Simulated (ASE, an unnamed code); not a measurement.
# Relaxing void in CaCrP2O7 (66 atoms), part 2 of 3

How does void in CaCrP2O7 (66 atoms) relax, and what do bonds, charges and levels look like afterwards?

unnamed code; Kohn-Sham DFT, revPBE, PAW (set soft_2), plane waves.

The cell: 6 Ca, 6 Cr, 12 P and 42 O. Without a Hubbard term or exact exchange, open shells on Cr are likely too delocalised.

So far. Step 2 (Single point at the start): The r.m.s. force component of 1.5 eV/Å and the pressure of 4.7 GPa set the starting point.

## 3. Relaxation

With the cell held, the atoms are moved downhill towards a nearby minimum.

File input.yaml:

```yaml
crystal:
  lattice:
    - [12.624, 0.0, 0.0]
    - [4.92797, 12.0276, 0.0]
    - [0.19673, 0.81471, 6.86503]
  atoms:
    [... the 66 atom lines of step 2 ...]
magnetization:
  spin_polarized: true
kpoints:
  mp_grid: { grid: [1, 1, 2] }
hamiltonian:
  xc: revpbe
scf:
  occupations: { method: fermi_dirac, width: 0.025 }
output:
  forces: true
relax:
  f_tol: 0.03
  max_steps: 104
```

Launch:

```sh
dft run input.yaml --threads 8 --pin off --max-ram 15872MiB --backend cpu --events-out ev --progress --plain --runs-dir out
```

Numbers of over 12 decimals in the logs are rounded to 6 here.

Output:

```text
[...]
Crystal: 66 atoms, lattice volume = 1042.362 Å³
Basis set: ecut = 420 eV, 20403 PW (Γ), exchange–correlation on 180×180×96 points (8 copies of the dense FFT grid, shifted against one another)
Bands: 303, of which v1, the nominal top of the filled ones, is band 228 counted from 1 (227 counted from 0)
Symmetry: 1 space group operations
[...]
k-points: 2
[...]
Starting moments: Σ|m| = 18 μB on 6 of 66 sites
[...]
SCF iter   1: F=—  HF=-64243.677223 eV  |F-HF|=—  |Δ(HF+E_count)|=         —  Δρ=6.96e-2 (↑6.96e-2 ↓3.97e-2)  dr2=1.40e2  dr2_m=9.64e0  M=21.581 μB ∫|m|=23.584 μB  β_m=0.30  ethr=3.10e-3  ⟨swp⟩=10.0  Hψ=6407  notcnv=0  defer=154
[...]
SCF iter  66: F=-64215.825749 eV  HF=-64215.825753 eV  |F-HF|=3.87e-6  |Δ(HF+E_count)|=   4.17e-7  Δρ=1.69e-5 (↑1.69e-5 ↓2.51e-6)  dr2=4.54e-6  dr2_m=7.56e-7  M=18.000 μB ∫|m|=27.324 μB  ethr=1.71e-9  ⟨swp⟩=2.0  Hψ=2656  notcnv=0
SCF 1 converged in 66 iterations: F = -64215.825749 eV  dr2 = 4.54e-6
[...]
relax step   1: F+E_penalty+E_count = -64215.82574941 eV  Δ(F+E_penalty+E_count) = +0.000e0 eV  max|allowed force component| = 6.219e0 eV/Å  Δτ_max = 0.0000 Å  (66 SCF iters, dr2 threshold 2.25e-5 eV, accepted)
[...]
relax step   2: F+E_penalty+E_count = -64220.45628111 eV  Δ(F+E_penalty+E_count) = -4.631e0 eV  max|allowed force component| = 3.458e0 eV/Å  Δτ_max = 0.1929 Å  (24 SCF iters, dr2 threshold 1.00e-4 eV, accepted)
[...]
relax step   3: F+E_penalty+E_count = -64223.56066382 eV  Δ(F+E_penalty+E_count) = -3.104e0 eV  max|allowed force component| = 2.665e0 eV/Å  Δτ_max = 0.1950 Å  (21 SCF iters, dr2 threshold 1.00e-4 eV, accepted)
relax step   4: F+E_penalty+E_count = -64225.38052717 eV  Δ(F+E_penalty+E_count) = -1.820e0 eV  max|allowed force component| = 1.296e0 eV/Å  Δτ_max = 0.1929 Å  (19 SCF iters, dr2 threshold 1.00e-4 eV, accepted)
relax step   5: F+E_penalty+E_count = -64226.07297261 eV  Δ(F+E_penalty+E_count) = -6.924e-1 eV  max|allowed force component| = 9.972e-1 eV/Å  Δτ_max = 0.1949 Å  (17 SCF iters, dr2 threshold 1.00e-4 eV, accepted)
relax step   6: F+E_penalty+E_count = -64226.48788099 eV  Δ(F+E_penalty+E_count) = -4.149e-1 eV  max|allowed force component| = 8.439e-1 eV/Å  Δτ_max = 0.1949 Å  (11 SCF iters, dr2 threshold 1.00e-4 eV, accepted)
relax step   7: F+E_penalty+E_count = -64226.83291475 eV  Δ(F+E_penalty+E_count) = -3.450e-1 eV  max|allowed force component| = 5.930e-1 eV/Å  Δτ_max = 0.2000 Å  (13 SCF iters, dr2 threshold 1.00e-4 eV, accepted)
[...]
relax step   8: F+E_penalty+E_count = -64227.03622814 eV  Δ(F+E_penalty+E_count) = -2.033e-1 eV  max|allowed force component| = 3.664e-1 eV/Å  Δτ_max = 0.1947 Å  (12 SCF iters, dr2 threshold 1.00e-4 eV, accepted)
relax step   9: F+E_penalty+E_count = -64227.14881777 eV  Δ(F+E_penalty+E_count) = -1.126e-1 eV  max|allowed force component| = 4.627e-1 eV/Å  Δτ_max = 0.1636 Å  (17 SCF iters, dr2 threshold 5.12e-5 eV, accepted)
relax step  10: F+E_penalty+E_count = -64227.28681637 eV  Δ(F+E_penalty+E_count) = -1.380e-1 eV  max|allowed force component| = 4.380e-1 eV/Å  Δτ_max = 0.1409 Å  (18 SCF iters, dr2 threshold 8.17e-5 eV, accepted)
relax step  11: F+E_penalty+E_count = -64227.42486729 eV  Δ(F+E_penalty+E_count) = -1.381e-1 eV  max|allowed force component| = 3.323e-1 eV/Å  Δτ_max = 0.1946 Å  (13 SCF iters, dr2 threshold 1.00e-4 eV, accepted)
relax step  12: F+E_penalty+E_count = -64227.57167259 eV  Δ(F+E_penalty+E_count) = -1.468e-1 eV  max|allowed force component| = 3.198e-1 eV/Å  Δτ_max = 0.1935 Å  (19 SCF iters, dr2 threshold 6.35e-5 eV, accepted)
relax step  13: F+E_penalty+E_count = -64227.85126357 eV  Δ(F+E_penalty+E_count) = -2.796e-1 eV  max|allowed force component| = 6.947e-1 eV/Å  Δτ_max = 0.1963 Å  (15 SCF iters, dr2 threshold 5.89e-5 eV, accepted)
relax step  14: F+E_penalty+E_count = -64228.32499499 eV  Δ(F+E_penalty+E_count) = -4.737e-1 eV  max|allowed force component| = 1.047e0 eV/Å  Δτ_max = 0.1995 Å  (12 SCF iters, dr2 threshold 1.00e-4 eV, accepted)
relax step  15: F+E_penalty+E_count = -64228.56173562 eV  Δ(F+E_penalty+E_count) = -2.367e-1 eV  max|allowed force component| = 1.625e0 eV/Å  Δτ_max = 0.1947 Å  (17 SCF iters, dr2 threshold 1.00e-4 eV, accepted)
relax step  16: F+E_penalty+E_count = -64228.70955928 eV  Δ(F+E_penalty+E_count) = -1.478e-1 eV  max|allowed force component| = 5.220e-1 eV/Å  Δτ_max = 0.1341 Å  (14 SCF iters, dr2 threshold 1.00e-4 eV, accepted)
relax step  17: F+E_penalty+E_count = -64228.77776390 eV  Δ(F+E_penalty+E_count) = -6.820e-2 eV  max|allowed force component| = 2.709e-1 eV/Å  Δτ_max = 0.0597 Å  (12 SCF iters, dr2 threshold 2.81e-5 eV, accepted)
relax step  18: F+E_penalty+E_count = -64228.74759666 eV  Δ(F+E_penalty+E_count) = +3.017e-2 eV  max|allowed force component| = 5.725e-1 eV/Å  Δτ_max = 0.2000 Å  (17 SCF iters, dr2 threshold 7.57e-6 eV, rejected (line search))
relax step  19: F+E_penalty+E_count = -64228.85258030 eV  Δ(F+E_penalty+E_count) = -7.482e-2 eV  max|allowed force component| = 1.884e-1 eV/Å  Δτ_max = 0.0984 Å  (23 SCF iters, accepted)
relax step  20: F+E_penalty+E_count = -64228.86375477 eV  Δ(F+E_penalty+E_count) = -1.117e-2 eV  max|allowed force component| = 2.347e-1 eV/Å  Δτ_max = 0.0927 Å  (14 SCF iters, dr2 threshold 9.56e-6 eV, accepted)
relax step  21: F+E_penalty+E_count = -64228.79056156 eV  Δ(F+E_penalty+E_count) = +7.319e-2 eV  max|allowed force component| = 3.941e-1 eV/Å  Δτ_max = 0.1500 Å  (16 SCF iters, dr2 threshold 2.67e-5 eV, rejected (line search))
relax step  22: F+E_penalty+E_count = -64228.88900371 eV  Δ(F+E_penalty+E_count) = -2.525e-2 eV  max|allowed force component| = 9.762e-2 eV/Å  Δτ_max = 0.0630 Å  (21 SCF iters, accepted)
relax step  23: F+E_penalty+E_count = -64228.89251186 eV  Δ(F+E_penalty+E_count) = -3.508e-3 eV  max|allowed force component| = 1.263e-1 eV/Å  Δτ_max = 0.0288 Å  (16 SCF iters, dr2 threshold 1.65e-6 eV, accepted)
relax step  24: F+E_penalty+E_count = -64228.89646761 eV  Δ(F+E_penalty+E_count) = -3.956e-3 eV  max|allowed force component| = 8.865e-2 eV/Å  Δτ_max = 0.0126 Å  (13 SCF iters, dr2 threshold 2.76e-6 eV, accepted)
relax step  25: F+E_penalty+E_count = -64228.90153261 eV  Δ(F+E_penalty+E_count) = -5.065e-3 eV  max|allowed force component| = 7.471e-2 eV/Å  Δτ_max = 0.0403 Å  (14 SCF iters, dr2 threshold 3.87e-6 eV, accepted)
relax step  26: F+E_penalty+E_count = -64228.90424144 eV  Δ(F+E_penalty+E_count) = -2.709e-3 eV  max|allowed force component| = 6.289e-2 eV/Å  Δτ_max = 0.0406 Å  (15 SCF iters, dr2 threshold 2.75e-6 eV, accepted)
relax step  27: F+E_penalty+E_count = -64228.90609796 eV  Δ(F+E_penalty+E_count) = -1.857e-3 eV  max|allowed force component| = 7.360e-2 eV/Å  Δτ_max = 0.0305 Å  (13 SCF iters, dr2 threshold 2.80e-6 eV, accepted)
relax step  28: F+E_penalty+E_count = -64228.90750570 eV  Δ(F+E_penalty+E_count) = -1.408e-3 eV  max|allowed force component| = 4.895e-2 eV/Å  Δτ_max = 0.0150 Å  (11 SCF iters, dr2 threshold 3.84e-6 eV, accepted)
relax step  29: F+E_penalty+E_count = -64228.90111024 eV  Δ(F+E_penalty+E_count) = +6.395e-3 eV  max|allowed force component| = 1.184e-1 eV/Å  Δτ_max = 0.0534 Å  (16 SCF iters, dr2 threshold 1.06e-6 eV, rejected (line search))
relax step  30: F+E_penalty+E_count = -64228.90857765 eV  Δ(F+E_penalty+E_count) = -1.072e-3 eV  max|allowed force component| = 3.409e-2 eV/Å  Δτ_max = 0.0196 Å  (18 SCF iters, accepted)
[...]
relax step  31: F+E_penalty+E_count = -64228.90895740 eV  Δ(F+E_penalty+E_count) = -3.797e-4 eV  max|allowed force component| = 2.551e-2 eV/Å  Δτ_max = 0.0065 Å  (15 SCF iters, accepted)
an SCF from ferrimagnetic starting moments (0.00, 0.00, 3.32, 0.00, 0.00, 0.00, 0.00, 0.00, 0.00, 0.00, 0.00, 0.00, 0.00, 0.00, 0.00, 0.00, 0.00, 0.00, -3.00, 3.00, 0.00, 0.00, 0.00, 0.00, 0.00, 0.00, 0.00, 0.00, 0.00, 0.00, 0.00, 0.00, 0.00, [...]
SCF converged after 15 iterations
Magnetization: 18.0000 μB (237.0000 up, 219.0000 down)
Absolute magnetization: 19.3181 μB (∫|ρ↑−ρ↓|, with the PAW one-centre terms)
[...]
Per-site moments (μB) at R_I (Å): [(0.00797829, 0.934801), (0.00365962, 0.953346), (2.783712, 0.816728), (0.00188286, 0.625581), (0.00442697, 0.638310), [...]
Free energy (F): -64228.908957 eV
[...]
Internal energy: -64228.870992 eV  (E = F + TS)
E sigma→0 (E₀):  -64228.889975 eV
Entropy (-TS):   -0.037965 eV (-0.575 meV/atom)
Fermi energy:    4.993299 eV
[...]
--- Forces (eV/Å), atoms counted from 1 ---
  atom   1  Ca     0.00881994    -0.00570544    -0.01047628
  atom   2  Ca     0.00175808     0.01547579     0.01382774
  atom   3  Cr     0.00015029    -0.00595866    -0.00005511
  atom   4  P      0.00257562     0.00650679     0.00609299
  atom   5  P     -0.00555237     0.00891899    -0.02015620
  atom   6  P     -0.00026857     0.00201870     0.02551151
  atom   7  O     -0.00211989    -0.00148336     0.00041120
  atom   8  O      0.00499478    -0.00600013     0.00614252
  atom   9  O     -0.00303606     0.00303869    -0.01547376
  atom  10  O     -0.00225381     0.00049584    -0.00004175
  atom  11  O      0.00774100    -0.00317220     0.00270910
  atom  12  O     -0.00200534     0.00062161    -0.01334406
  atom  13  O     -0.00056384    -0.01684178     0.00576843
  atom  14  O     -0.00634718     0.00078991    -0.00882519
[...]
atom  65  O      0.00138058    -0.00256124     0.00446807
  atom  66  O     -0.00000230    -0.00219383    -0.00072788
  max |Σ_I F_I| component: 3.11e-5 eV/Å
--- Relaxed structure (31 steps of the walk, 28 accepted, 0 SCFs on fresh bases) ---
  F+E_penalty+E_count = -64228.90895740 eV   max|allowed force component| = 2.551e-2 eV/Å
  atoms:
    - { symbol: Ca, position: [0.305809, 0.252798, 0.213196] }
    - { symbol: Ca, position: [0.191002, 0.365649, 0.622565] }
    - { symbol: Cr, position: [0.152960, 0.040534, 0.164419] }
    - { symbol: P, position: [0.444199, 0.165601, 0.861235] }
[...]
- { symbol: O, position: [0.690712, 0.716730, 0.190798] }
```

Elapsed: 22 min, on 8 threads of Arm Neoverse V1, shared host; peak memory 5.3 GiB.

Step by step (22 of 31):

| step | energy less that of the first step (eV) | largest force component (eV/Å) |
| --- | --- | --- |
| 1 | 0.0000 | 6.2186 |
| 2 | -4.6305 | 3.4578 |
| 4 | -9.5548 | 1.2963 |
| 5 | -10.2472 | 0.9972 |
| 7 | -11.0072 | 0.5930 |
| 8 | -11.2105 | 0.3664 |
| 10 | -11.4611 | 0.4380 |
| 11 | -11.5991 | 0.3323 |
| 12 | -11.7459 | 0.3198 |
| 14 | -12.4992 | 1.0466 |
| 15 | -12.7360 | 1.6255 |
| 17 | -12.9520 | 0.2709 |
| 18 | -12.9218 | 0.5725 |
| 20 | -13.0380 | 0.2347 |
| 21 | -12.9648 | 0.3941 |
| 22 | -13.0633 | 0.0976 |
| 24 | -13.0707 | 0.0887 |
| 25 | -13.0758 | 0.0747 |
| 27 | -13.0803 | 0.0736 |
| 28 | -13.0818 | 0.0489 |
| 30 | -13.0828 | 0.0341 |
| 31 | -13.0832 | 0.0255 |

Relaxation steps 18, 21, 29 were tried and not accepted.

The atoms that moved most (Å):

```
atom      dx      dy      dz  length
 Ca1  -0.099   1.304  -1.188   1.767
 O13  -0.100   1.198  -0.951   1.533
 O48  -1.156   0.394  -0.071   1.224
 P40  -0.873   0.118  -0.207   0.905
  O7   0.681  -0.534   0.183   0.885
 O15   0.616  -0.348   0.117   0.717
 O46  -0.266  -0.215  -0.614   0.702
 O14   0.452   0.350   0.380   0.687
```

The relaxation changed the energy by -198 meV/atom, and atoms moved by 0.53 Å r.m.s., 1.8 Å at most.

## 4. Distances and neighbours after relaxation

Bonds before and after, by the cutoffs listed below:

| pair | bonds before | bonds after | mean before (Å) | mean after (Å) | spread before (Å) | spread after (Å) |
| --- | --- | --- | --- | --- | --- | --- |
| O-P | 45 | 45 | 1.537 | 1.585 | 0.050 | 0.063 |

Density 2.54 g/cm³, 15.79 Å³ an atom.

g(r), total and by pair (bins of 0.2 Å):

```
r (Å)  total   O-O   O-P  O-Ca  O-Cr   P-P  P-Ca
 1.50   2.31  0.00  9.95  0.00  0.00  0.00  0.00
 1.70   1.21  0.00  4.63  0.00  1.18  0.00  0.00
 1.90   0.41  0.00  0.23  0.00  3.05  0.00  0.00
 2.10   0.79  0.00  0.00  0.35  6.46  0.00  0.00
 2.30   0.46  0.00  0.00  3.34  0.62  0.00  0.00
 2.50   2.24  4.22  0.00  3.50  1.11  0.00  0.00
 2.70   0.68  1.17  0.00  1.56  0.21  0.00  0.00
 2.90   0.79  1.40  0.00  0.80  0.39  1.30  1.32
 3.10   1.17  1.63  0.59  0.50  0.00  2.50  3.05
 3.30   1.10  1.20  0.99  0.47  0.30  0.00  1.04
 3.50   1.44  1.04  1.94  0.80  1.35  0.45  4.68
 3.70   1.15  0.79  1.62  0.96  1.08  0.00  2.07
 3.90   0.89  0.43  1.25  1.29  0.65  1.49  2.29
 4.10   1.06  0.70  1.66  1.45  1.05  1.33  1.03
 4.30   1.12  0.74  1.43  1.52  1.77  1.85  0.63
 4.50   1.11  0.93  0.90  1.30  2.45  1.70  0.28
 4.70   1.04  1.32  0.59  0.97  1.27  0.25  1.03
 4.90   0.98  1.41  0.42  1.09  0.62  0.71  0.49
 5.10   1.02  1.20  0.75  1.20  1.02  0.66  0.68
 5.30   0.98  1.14  0.96  1.00  0.77  0.42  0.21
 5.50   0.99  1.10  1.11  0.82  0.44  0.58  0.77
 5.70   0.83  0.74  1.09  1.02  0.61  1.58  0.53
 5.90   1.03  1.05  1.20  0.85  0.85  1.64  1.33
 6.10   0.83  0.76  1.04  0.80  0.70  0.61  1.08
 6.30   1.04  1.02  1.35  0.63  0.75  1.74  1.46
 6.50   1.16  0.96  1.29  0.54  1.71  1.64  1.64
 6.70   1.02  0.94  1.00  1.13  1.14  1.03  0.90
 6.90   1.12  1.14  0.90  1.04  1.11  2.29  0.48
```

Bonds by pair of elements; cutoffs follow the first minimum of g(r), held within bounds set by covalent radii, and pairs that aren't listed don't count as bonded (cutoffs were set anew for this text, so counts can differ from the run's own analysis):

```
pair A-B  cutoff (Å)  bonds  mean length (Å)  spread (Å)  shortest (Å)  B about A  A about B
     O-P        2.23     45             1.58       0.063          1.50       1.07       3.75
    O-Ca        2.83     34             2.49       0.174          2.19       0.81       5.67
    O-Cr        2.33     28             2.03       0.145          1.65      0.667       4.67
```

The cutoffs for O-Ca and O-Cr fall short of the minimum of g(r), so counts run low and odd coordinations can be artefacts.

How many atoms have how many bonded neighbours:

```
element  mean   2   3  4  5  6  7
     Ca  5.67   0   0  0  3  2  1
     Cr  4.67   0   0  2  4  0  0
      O  2.55  21  19  2  0  0  0
      P  3.75   0   3  9  0  0  0
```

Bond angles, per cent of each kind in bins of 5°:

```csv
angle (°),O-Ca-O,O-P-O,O-Cr-O,Ca-O-P,Cr-O-P
55–60,1.2,0.0,0.0,0.0,0.0
60–65,11.1,0.0,0.0,0.0,0.0
65–70,8.6,0.0,0.0,0.0,0.0
70–75,6.2,0.0,0.0,0.0,0.0
75–80,1.2,0.0,5.8,0.0,0.0
80–85,4.9,0.0,9.6,3.2,0.0
85–90,7.4,0.0,21.2,3.2,0.0
90–95,6.2,0.0,17.3,3.2,0.0
95–100,4.9,6.3,13.5,16.1,0.0
100–105,7.4,17.5,7.7,3.2,0.0
105–110,2.5,39.7,3.9,3.2,0.0
110–115,2.5,30.2,1.9,6.5,0.0
115–120,7.4,6.3,0.0,16.1,4.0
120–125,2.5,0.0,0.0,16.1,16.0
125–130,3.7,0.0,0.0,3.2,28.0
130–135,3.7,0.0,0.0,9.7,28.0
135–140,4.9,0.0,0.0,6.5,12.0
140–145,3.7,0.0,0.0,3.2,0.0
145–150,2.5,0.0,0.0,6.5,4.0
150–155,2.5,0.0,1.9,0.0,4.0
155–160,1.2,0.0,1.9,0.0,4.0
160–165,3.7,0.0,0.0,0.0,0.0
165–170,0.0,0.0,5.8,0.0,0.0
170–175,0.0,0.0,7.7,0.0,0.0
175–180,0.0,0.0,1.9,0.0,0.0
```

Bond angles (no mean is given where the spread exceeds 20°):

```csv
angle,count,mean (°),spread (°)
O-Ca-O,81,-,-
O-P-O,63,108,4.9
O-Cr-O,52,-,-
Ca-O-P,31,117,17.1
Cr-O-P,25,132,9.5
```

Oxygen atoms by the number of network formers (Si, P, Ge, B, Al, As, Ga) bound to them:

| network formers bound to O | O atoms | per cent |
| --- | --- | --- |
| 0 | 3 | 7.1 |
| 1 | 33 | 78.6 |
| 2 | 6 | 14.3 |

Network units: each former by its oxygen neighbours and how many of them bridge to another former:

```
former  O neighbours  bridging O  atoms
     P             3           1      3
     P             4           1      9
```

Bond length by coordination (bonds to H left out):

```csv
element,coordination,atoms,mean bond length (Å)
Ca,5,3,2.49
Ca,6,2,2.47
Ca,7,1,2.52
Cr,4,2,2.02
Cr,5,4,2.04
O,2,21,1.82
O,3,19,2.08
O,4,2,2.24
P,3,3,1.66
P,4,9,1.57
```

Rings of the network by King's shortest-path rule, up to 12 atoms, one path for each pair of neighbours; H, halogens, alkali and alkaline-earth atoms are left out, and the last column divides by all other atoms, bonded or not:

```csv
ring size (atoms),rings,per network atom
6,2,0.033
8,5,0.083
10,2,0.033
12,6,0.1
```

Counting bonds to P alone, not to Cr, 14 % of the oxygens join two of these atoms and 79 % one; 7 % join none. The commonest P unit has 4 oxygens, 1 of them shared with other formers (9 of 12 atoms). Rings of 12 atoms are the most common (40 % of those counted); sizes run from 6 to 12, where the search stops.

(Part 2 of 3 ends here.)

[Logs are printed without paths, hosts, clocks, repeated set-up lines and the standing remarks that a program may print on its own settings, such as how far it seeks lower states.]

[Hosts, paths, dates, database ids (printed as entryN), source tags and the programs' standing remarks are cut or masked in the printed files.]
